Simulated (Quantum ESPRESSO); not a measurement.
## EuSe: parallel and opposed starts

Aim: find out which collinear order of EuSe costs least.

Method: PBE with U = 6 eV on Eu f (atomic projectors); plane waves with SSSP 1.3 efficiency PBE potentials, no spin-orbit coupling, in Quantum ESPRESSO 7.5.

### Step 1. Starting point

Symmetry: Fm-3m, No. 225, cubic system. The conventional cell has a = 6.191 Å, b = 6.191 Å, c = 6.191 Å, α = 90.00°, β = 90.00°, γ = 90.00°. Nearest to Eu lie 6 Se at 3.10 Å. Nearest to Se lie 6 Eu at 3.10 Å. Farther neighbours and most contacts between anions are not listed.

The cell comes from the Crystallography Open Database.

### Step 2. Start 1: ferro +

The signs are those of the starting moments on the seeded atoms, the atoms that are given a moment.

pw.in

```
&CONTROL
  calculation = 'scf'
  prefix = 'pwscf'
  outdir = './tmp'
  pseudo_dir = './pseudo'
  disk_io = 'nowf'
/
&SYSTEM
  ibrav = 0
  celldm(1) = 8
  nat = 2
  ntyp = 2
  ecutwfc = 50
  ecutrho = 400
  nbnd = 22
  occupations = 'smearing'
  smearing = 'fd'
  degauss = 0.00367493
  nspin = 2
  starting_magnetization(1) = 0.4118
  starting_magnetization(2) = 0
/
&ELECTRONS
  conv_thr = 4d-09
  electron_maxstep = 150
  mixing_beta = 0.3
/
ATOMIC_SPECIES
Eu    151.9640 Eu.paw.z_17.atompaw.wentzcovitch.v1.2.upf
Se     78.9710 Se_pbe_v1.uspp.F.UPF
CELL_PARAMETERS alat
   0.0000000000000    0.7312059023474    0.7312059023474
   0.7312059023474    0.0000000000000    0.7312059023474
   0.7312059023474    0.7312059023474    0.0000000000000
ATOMIC_POSITIONS crystal
Eu      0.0000000000    0.0000000000    0.0000000000
Se      0.5000000000    0.5000000000    0.5000000000
K_POINTS automatic
6 6 6 0 0 0
HUBBARD {atomic}
U Eu-4f 6.0000
```

On the command line:

```
OMP_NUM_THREADS=1 mpirun -n 4 pw.x -nk 4 -in pw.in > pw.out
```

Log:

```text
Program PWSCF v.7.5 starts

     file Eu.paw.z_17.atompaw.wentzcovitch.v1.2.upf: wavefunction(s)  6S 0P 5D 0D 4F 0F renormalized
     Message from routine setup:
     using ibrav=0 with symmetry is DISCOURAGED, use correct ibrav instead

     K-points division:     npool     =       4
     Subspace diagonalization in iterative solution of the eigenvalue problem:

     G-vector sticks info
     --------------------
     sticks:   dense  smooth     PW     G-vecs:    dense   smooth      PW
     Sum        1891     955    283                54097    19195    3119

     Using Slab Decomposition

     bravais-lattice index     =            0
     lattice parameter (alat)  =       8.0000  a.u.
     unit-cell volume          =     400.3308 (a.u.)^3
     number of atoms/cell      =            2
     number of atomic types    =            2
     number of electrons       =        23.00
     number of Kohn-Sham states=           22
     kinetic-energy cutoff     =      50.0000  Ry
     charge density cutoff     =     400.0000  Ry
     scf convergence threshold =      4.0E-09
     mixing beta               =       0.3000
     number of iterations used =            8  plain     mixing
     Exchange-correlation= SLA  PW   PBE  PBE
                           (   1   4   3   4   0   0   0)
     Hubbard projectors: atomic
     Hubbard parameters of DFT+U (Dudarev formulation) in eV:
     U(Eu-4f) =  6.0000

     Internal variables: lda_plus_u =T, lda_plus_u_kind = 0

     Internal variables: orbital_resolved =F, hub_pot_fix =F, apply_U = F

     celldm(1)=   8.000000  celldm(2)=   0.000000  celldm(3)=   0.000000
     celldm(4)=   0.000000  celldm(5)=   0.000000  celldm(6)=   0.000000

     crystal axes: (cart. coord. in units of alat)
               a(1) = (   0.000000   0.731206   0.731206 )
               a(2) = (   0.731206   0.000000   0.731206 )
               a(3) = (   0.731206   0.731206   0.000000 )

     reciprocal axes: (cart. coord. in units 2 pi/alat)
               b(1) = ( -0.683802  0.683802  0.683802 )
               b(2) = (  0.683802 -0.683802  0.683802 )
               b(3) = (  0.683802  0.683802 -0.683802 )

     PseudoPot. # 1 for Eu read from file:
     Eu.paw.z_17.atompaw.wentzcovitch.v1.2.upf
     Pseudo is Projector augmented-wave + core cor, Zval = 17.0
     Generated using ATOMPAW code
     Shape of augmentation charge: BESSEL
     Using radial grid of 1109 points,  8 beta functions with:
                l(1) =   0
                l(2) =   0
                l(3) =   1
                l(4) =   1
                l(5) =   2
                l(6) =   2
                l(7) =   3
                l(8) =   3
     Q(r) pseudized with 0 coefficients

     PseudoPot. # 2 for Se read from file:
     Se_pbe_v1.uspp.F.UPF
     Pseudo is Ultrasoft + core correction, Zval =  6.0
     Generated by new atomic code, or converted to UPF format
     Using radial grid of  877 points,  6 beta functions with:
                l(1) =   0
                l(2) =   0
                l(3) =   1
                l(4) =   1
                l(5) =   2
                l(6) =   2
     Q(r) pseudized with  8 coefficients,  rinner =    1.300   1.300   1.300
                                                       1.300   1.300

     atomic species   valence    mass     pseudopotential
     Eu               17.00   151.96400     Eu( 1.00)
     Se                6.00    78.97100     Se( 1.00)

     Starting magnetic structure
     atomic species   magnetization
     Eu              0.412
     Se              0.000

     48 Sym. Ops., with inversion, found

   Cartesian axes

     site n.     atom                  positions (alat units)
         1        Eu     tau(   1) = (   0.0000000   0.0000000   0.0000000  )
         2        Se     tau(   2) = (   0.7312059   0.7312059   0.7312059  )

     number of k points=    16  Fermi-Dirac smearing, width (Ry)=  0.0037
                       cart. coord. in units 2pi/alat
        k(    1) = (   0.0000000   0.0000000   0.0000000), wk =   0.0046296
        k(    2) = (   0.1139670   0.1139670  -0.1139670), wk =   0.0370370
        k(    3) = (   0.2279340   0.2279340  -0.2279340), wk =   0.0370370
        k(    4) = (  -0.3419010  -0.3419010   0.3419010), wk =   0.0185185
        k(    5) = (   0.2279340   0.0000000  -0.0000000), wk =   0.0277778
        [... 11 further k-points ...]

     Dense  grid:    54097 G-vectors     FFT dimensions: (  54,  54,  54)

     Smooth grid:    19195 G-vectors     FFT dimensions: (  40,  40,  40)

     Generating pointlists ...
     new r_m :   0.3016 (alat units)  2.4130 (a.u.) for type    1
     new r_m :   0.3016 (alat units)  2.4130 (a.u.) for type    2

     Initial potential from superposition of free atoms

     starting charge      22.9952, renormalised to      23.0000

     STARTING HUBBARD OCCUPATIONS:

     =================== HUBBARD OCCUPATIONS ===================
     ------------------------ ATOM    1 ------------------------
     Tr[ns(  1)] (up, down, total) =   6.00000  0.00000  6.00000
     Atomic magnetic moment for atom   1 =   6.00000
     [... lines left out ...]
     Number of occupied Hubbard levels =    6.0000

     Atomic wfc used for Hubbard projectors are NOT orthogonalized

     Starting wfcs are   36 randomized atomic wfcs
     Checking if some PAW data can be deallocated...

     Self-consistent Calculation

     iteration #  1     ecut=    50.00 Ry     beta= 0.30
     Davidson diagonalization with overlap
     ethr =  1.00E-02,  avg # of iterations =  6.2

     =================== HUBBARD OCCUPATIONS ===================
     ------------------------ ATOM    1 ------------------------
     Tr[ns(  1)] (up, down, total) =   7.00198  0.01890  7.02088
     Atomic magnetic moment for atom   1 =   6.98308
     [... lines left out ...]
     Number of occupied Hubbard levels =    7.0209

     total energy              =    -686.26299002 Ry
     estimated scf accuracy    <       0.53524429 Ry

     total magnetization       =     7.00 Bohr mag/cell
     absolute magnetization    =     7.32 Bohr mag/cell

     iteration #  2     ecut=    50.00 Ry     beta= 0.30
     Davidson diagonalization with overlap
     ethr =  2.33E-03,  avg # of iterations =  2.3

     total energy              =    -686.36864281 Ry
     estimated scf accuracy    <       0.12180714 Ry

     total magnetization       =     7.00 Bohr mag/cell
     absolute magnetization    =     7.26 Bohr mag/cell

     iteration #  3     ecut=    50.00 Ry     beta= 0.30
     Davidson diagonalization with overlap
     ethr =  5.30E-04,  avg # of iterations =  4.1

     total energy              =    -686.40488579 Ry
     estimated scf accuracy    <       0.02656840 Ry

     total magnetization       =     7.00 Bohr mag/cell
     absolute magnetization    =     7.20 Bohr mag/cell

     [... further iterations left out ...]

     iteration # 10     ecut=    50.00 Ry     beta= 0.30
     Davidson diagonalization with overlap
     ethr =  8.32E-09,  avg # of iterations =  3.8

     total energy              =    -686.41330907 Ry
     estimated scf accuracy    <       0.00000024 Ry

     total magnetization       =     7.00 Bohr mag/cell
     absolute magnetization    =     7.14 Bohr mag/cell

     iteration # 11     ecut=    50.00 Ry     beta= 0.30
     Davidson diagonalization with overlap
     ethr =  1.06E-09,  avg # of iterations =  4.0

     total energy              =    -686.41330918 Ry
     estimated scf accuracy    <       0.00000004 Ry

     total magnetization       =     7.00 Bohr mag/cell
     absolute magnetization    =     7.14 Bohr mag/cell

     iteration # 12     ecut=    50.00 Ry     beta= 0.30
     Davidson diagonalization with overlap
     ethr =  1.74E-10,  avg # of iterations =  3.4

     total energy              =    -686.41330916 Ry
     estimated scf accuracy    <       0.00000003 Ry

     total magnetization       =     7.00 Bohr mag/cell
     absolute magnetization    =     7.13 Bohr mag/cell

     iteration # 13     ecut=    50.00 Ry     beta= 0.30
     Davidson diagonalization with overlap
     ethr =  1.48E-10,  avg # of iterations =  2.3

     Magnetic moment per site  (integrated on atomic sphere of radius R)
     atom   1 (R=0.302)  charge= 14.8559  magn=  6.8855
     atom   2 (R=0.302)  charge=  5.2516  magn= -0.0651

     End of self-consistent calculation

     =================== HUBBARD OCCUPATIONS ===================
     ------------------------ ATOM    1 ------------------------
     Tr[ns(  1)] (up, down, total) =   6.94040  0.01193  6.95233
     Atomic magnetic moment for atom   1 =   6.92847
     [... lines left out ...]
     Number of occupied Hubbard levels =    6.9523

     [... lines left out ...]
     the Fermi energy is     8.9242 ev

!    total energy              =    -686.41330918 Ry
     estimated scf accuracy    <          7.5E-10 Ry
     smearing contrib. (-TS)   =      -0.00000716 Ry
     internal energy E=F+TS    =    -686.41330201 Ry

     The total energy is F=E-TS. E is the sum of the following terms:
     one-electron contribution =     -95.43321359 Ry
     hartree contribution      =      63.29289157 Ry
     xc contribution           =     -51.22791498 Ry
     ewald contribution        =    -146.36657721 Ry
     Hubbard energy            =       0.01565012 Ry
     one-center paw contrib.   =    -456.69413792 Ry

     total magnetization       =     7.00 Bohr mag/cell
     absolute magnetization    =     7.13 Bohr mag/cell

     convergence has been achieved in  13 iterations

=------------------------------------------------------------------------------=
   JOB DONE.
=------------------------------------------------------------------------------=
```

Elapsed: 32 s, on 4 MPI ranks of Intel Xeon Platinum 8488C (Sapphire Rapids), shared host; peak memory 0.86 GiB; 2.1 min of CPU time.

Spin moment in the atom's sphere by atom:

```csv
atom,spin moment in the atom's sphere (μB)
Eu1,6.89
Se2,-0.07
```

This step gave:

```yaml
smearing_term_ts: 9.74e-5 eV
magnetization: 7 μB
absolute_magnetization: 7.135 μB
final_state: ferromagnetic
```

### Step 3. Start 2: antiferro q=(0,0,1/2) +−

This order needs a doubled cell of 4 atoms. The wavevector q is in fractions of the reciprocal vectors of the crystal's primitive cell, as the cells of these inputs are built from it; moments change sign between cells as cos(2π q·R).

pw.in

```
&CONTROL
  calculation = 'scf'
  prefix = 'pwscf'
  outdir = './tmp'
  pseudo_dir = './pseudo'
  disk_io = 'nowf'
/
&SYSTEM
  ibrav = 0
  celldm(1) = 8
  nat = 4
  ntyp = 3
  ecutwfc = 50
  ecutrho = 400
  nbnd = 32
  occupations = 'smearing'
  smearing = 'fd'
  degauss = 0.00367493
  nspin = 2
  starting_magnetization(1) = 0.4118
  starting_magnetization(2) = -0.4118
  starting_magnetization(3) = 0
/
&ELECTRONS
  conv_thr = 8d-09
  electron_maxstep = 150
  mixing_beta = 0.3
/
ATOMIC_SPECIES
Eu1   151.9640 Eu.paw.z_17.atompaw.wentzcovitch.v1.2.upf
Eu2   151.9640 Eu.paw.z_17.atompaw.wentzcovitch.v1.2.upf
Se     78.9710 Se_pbe_v1.uspp.F.UPF
CELL_PARAMETERS alat
   0.0000000000000    0.7312059023474    0.7312059023474
   0.7312059023474    0.0000000000000    0.7312059023474
   1.4624118046948    1.4624118046948    0.0000000000000
ATOMIC_POSITIONS crystal
Eu1     0.0000000000    0.0000000000    0.0000000000
Eu2     0.0000000000    0.0000000000    0.5000000000
Se      0.5000000000    0.5000000000    0.2500000000
Se      0.5000000000    0.5000000000    0.7500000000
K_POINTS automatic
6 6 3 0 0 0
HUBBARD {atomic}
U Eu1-4f 6.0000
U Eu2-4f 6.0000
```

Log:

```text
[banner, memory and clock lines left out]
Program PWSCF v.7.5 starts

     file Eu.paw.z_17.atompaw.wentzcovitch.v1.2.upf: wavefunction(s)  6S 0P 5D 0D 4F 0F renormalized
     file Eu.paw.z_17.atompaw.wentzcovitch.v1.2.upf: wavefunction(s)  6S 0P 5D 0D 4F 0F renormalized
     Message from routine setup:
     using ibrav=0 with symmetry is DISCOURAGED, use correct ibrav instead

     bravais-lattice index     =            0
     lattice parameter (alat)  =       8.0000  a.u.
     unit-cell volume          =     800.6616 (a.u.)^3
     number of atoms/cell      =            4
     number of atomic types    =            3
     number of electrons       =        46.00
     number of Kohn-Sham states=           32
     kinetic-energy cutoff     =      50.0000  Ry
     charge density cutoff     =     400.0000  Ry
     scf convergence threshold =      8.0E-09
     mixing beta               =       0.3000
     number of iterations used =            8  plain     mixing
     Exchange-correlation= SLA  PW   PBE  PBE
                           (   1   4   3   4   0   0   0)
     Hubbard projectors: atomic
     Hubbard parameters of DFT+U (Dudarev formulation) in eV:
     U(Eu1-4f) =  6.0000
     U(Eu2-4f) =  6.0000

     Internal variables: lda_plus_u =T, lda_plus_u_kind = 0

     Internal variables: orbital_resolved =F, hub_pot_fix =F, apply_U = F

     celldm(1)=   8.000000  celldm(2)=   0.000000  celldm(3)=   0.000000
     celldm(4)=   0.000000  celldm(5)=   0.000000  celldm(6)=   0.000000

     crystal axes: (cart. coord. in units of alat)
               a(1) = (   0.000000   0.731206   0.731206 )
               a(2) = (   0.731206   0.000000   0.731206 )
               a(3) = (   1.462412   1.462412   0.000000 )

     reciprocal axes: (cart. coord. in units 2 pi/alat)
               b(1) = ( -0.683802  0.683802  0.683802 )
               b(2) = (  0.683802 -0.683802  0.683802 )
               b(3) = (  0.341901  0.341901 -0.341901 )

     PseudoPot. # 1 for Eu read from file:
     Eu.paw.z_17.atompaw.wentzcovitch.v1.2.upf
     Pseudo is Projector augmented-wave + core cor, Zval = 17.0

     PseudoPot. # 2 for Eu read from file:
     Eu.paw.z_17.atompaw.wentzcovitch.v1.2.upf
     Pseudo is Projector augmented-wave + core cor, Zval = 17.0

     PseudoPot. # 3 for Se read from file:
     Se_pbe_v1.uspp.F.UPF
     Pseudo is Ultrasoft + core correction, Zval =  6.0

     atomic species   valence    mass     pseudopotential
     Eu1              17.00   151.96400     Eu( 1.00)
     Eu2              17.00   151.96400     Eu( 1.00)
     Se                6.00    78.97100     Se( 1.00)

     Starting magnetic structure
     atomic species   magnetization
     Eu1             0.412
     Eu2            -0.412
     Se              0.000

     12 Sym. Ops., with inversion, found

   Cartesian axes

     site n.     atom                  positions (alat units)
         1        Eu1    tau(   1) = (   0.0000000   0.0000000   0.0000000  )
         2        Eu2    tau(   2) = (   0.7312059   0.7312059   0.0000000  )
         3        Se     tau(   3) = (   0.7312059   0.7312059   0.7312059  )
         4        Se     tau(   4) = (   1.4624118   1.4624118   0.7312059  )

     number of k points=    16  Fermi-Dirac smearing, width (Ry)=  0.0037
                       cart. coord. in units 2pi/alat
        k(    1) = (   0.0000000   0.0000000   0.0000000), wk =   0.0092593
        k(    2) = (   0.1139670   0.1139670  -0.1139670), wk =   0.0185185
        k(    3) = (   0.1139670  -0.1139670   0.1139670), wk =   0.0555556
        k(    4) = (   0.2279340   0.0000000  -0.0000000), wk =   0.0555556
        k(    5) = (  -0.0000000  -0.2279340   0.2279340), wk =   0.0555556
        [... 11 further k-points ...]

     Dense  grid:   108201 G-vectors     FFT dimensions: (  54,  54, 108)

     Smooth grid:    38377 G-vectors     FFT dimensions: (  40,  40,  75)

     Generating pointlists ...
     new r_m :   0.3016 (alat units)  2.4130 (a.u.) for type    1
     new r_m :   0.3016 (alat units)  2.4130 (a.u.) for type    2
     new r_m :   0.3016 (alat units)  2.4130 (a.u.) for type    3

     Initial potential from superposition of free atoms

     starting charge      45.9904, renormalised to      46.0000

     STARTING HUBBARD OCCUPATIONS:

     =================== HUBBARD OCCUPATIONS ===================
     ------------------------ ATOM    1 ------------------------
     Tr[ns(  1)] (up, down, total) =   6.00000  0.00000  6.00000
     Atomic magnetic moment for atom   1 =   6.00000
     [... lines left out ...]
     ------------------------ ATOM    2 ------------------------
     Tr[ns(  2)] (up, down, total) =   0.00000  6.00000  6.00000
     Atomic magnetic moment for atom   2 =  -6.00000
     [... lines left out ...]
     Number of occupied Hubbard levels =   12.0000

     Atomic wfc used for Hubbard projectors are NOT orthogonalized

     Starting wfcs are   72 randomized atomic wfcs
     Checking if some PAW data can be deallocated...

     Self-consistent Calculation

     iteration #  1     ecut=    50.00 Ry     beta= 0.30
     Davidson diagonalization with overlap
     ethr =  1.00E-02,  avg # of iterations =  2.0

     =================== HUBBARD OCCUPATIONS ===================
     ------------------------ ATOM    1 ------------------------
     Tr[ns(  1)] (up, down, total) =   7.00260  0.01775  7.02034
     Atomic magnetic moment for atom   1 =   6.98485
     [... lines left out ...]
     ------------------------ ATOM    2 ------------------------
     Tr[ns(  2)] (up, down, total) =   0.01794  7.00212  7.02006
     Atomic magnetic moment for atom   2 =  -6.98418
     [... lines left out ...]
     Number of occupied Hubbard levels =   14.0404

     total energy              =   -1372.52581327 Ry
     estimated scf accuracy    <       1.05667535 Ry

     total magnetization       =     0.00 Bohr mag/cell
     absolute magnetization    =    14.61 Bohr mag/cell

     iteration #  2     ecut=    50.00 Ry     beta= 0.30
     Davidson diagonalization with overlap
     ethr =  2.30E-03,  avg # of iterations =  5.9

     total energy              =   -1372.73249249 Ry
     estimated scf accuracy    <       0.25103704 Ry

     total magnetization       =     0.00 Bohr mag/cell
     absolute magnetization    =    14.54 Bohr mag/cell

     [... further iterations left out ...]

     iteration # 15     ecut=    50.00 Ry     beta= 0.30
     Davidson diagonalization with overlap
     ethr =  4.80E-11,  avg # of iterations =  5.2

     total energy              =   -1372.82618278 Ry
     estimated scf accuracy    <       0.00000001 Ry

     total magnetization       =     0.00 Bohr mag/cell
     absolute magnetization    =    14.20 Bohr mag/cell

     iteration # 16     ecut=    50.00 Ry     beta= 0.30
     Davidson diagonalization with overlap
     ethr =  2.89E-11,  avg # of iterations =  3.8

     Magnetic moment per site  (integrated on atomic sphere of radius R)
     atom   1 (R=0.302)  charge= 14.8572  magn=  6.8892
     atom   2 (R=0.302)  charge= 14.8572  magn= -6.8892
     atom   3 (R=0.302)  charge=  5.2515  magn=  0.0000
     atom   4 (R=0.302)  charge=  5.2515  magn=  0.0000

     End of self-consistent calculation

     =================== HUBBARD OCCUPATIONS ===================
     ------------------------ ATOM    1 ------------------------
     Tr[ns(  1)] (up, down, total) =   6.94326  0.01181  6.95508
     Atomic magnetic moment for atom   1 =   6.93145
     [... lines left out ...]
     ------------------------ ATOM    2 ------------------------
     Tr[ns(  2)] (up, down, total) =   0.01181  6.94326  6.95508
     Atomic magnetic moment for atom   2 =  -6.93145
     [... lines left out ...]
     Number of occupied Hubbard levels =   13.9102

     [... lines left out ...]
     the Fermi energy is     8.8855 ev

!    total energy              =   -1372.82618278 Ry
     estimated scf accuracy    <          4.3E-10 Ry
     smearing contrib. (-TS)   =      -0.00000021 Ry
     internal energy E=F+TS    =   -1372.82618257 Ry

     The total energy is F=E-TS. E is the sum of the following terms:
     one-electron contribution =    -190.89390934 Ry
     hartree contribution      =     126.61448584 Ry
     xc contribution           =    -102.46182288 Ry
     ewald contribution        =    -292.73315442 Ry
     Hubbard energy            =       0.03000895 Ry
     one-center paw contrib.   =    -913.38179072 Ry

     total magnetization       =     0.00 Bohr mag/cell
     absolute magnetization    =    14.20 Bohr mag/cell

     convergence has been achieved in  16 iterations
```

Wall time 98 s (4 MPI ranks); peak memory 1.6 GiB.

Spin moment in the atom's sphere by atom:

```csv
atom,spin moment in the atom's sphere (μB)
Eu1,6.89
Eu2,-6.89
Se3,0.00
Se4,0.00
```

Read from the output:

```yaml
smearing_term_ts: 2.90e-6 eV
magnetization: 0 μB
absolute_magnetization: 14.21 μB
final_state: antiferromagnetic
```

(Continued in part 2 of 2.)

[Logs and program files are shortened in this print: banners, set-up blocks, solver, clock and traceback lines can be left out without a mark of their own.]

[Logs are printed without paths, hosts, clocks, repeated set-up lines and the standing remarks that a program may print on its own settings, such as how far it seeks lower states.]

[Hosts, paths, dates, database ids (printed as entryN), source tags and the programs' standing remarks are cut or masked in the printed files.]

[Where a cell is said to come from a database of computed structures, the database is the Materials Project.]
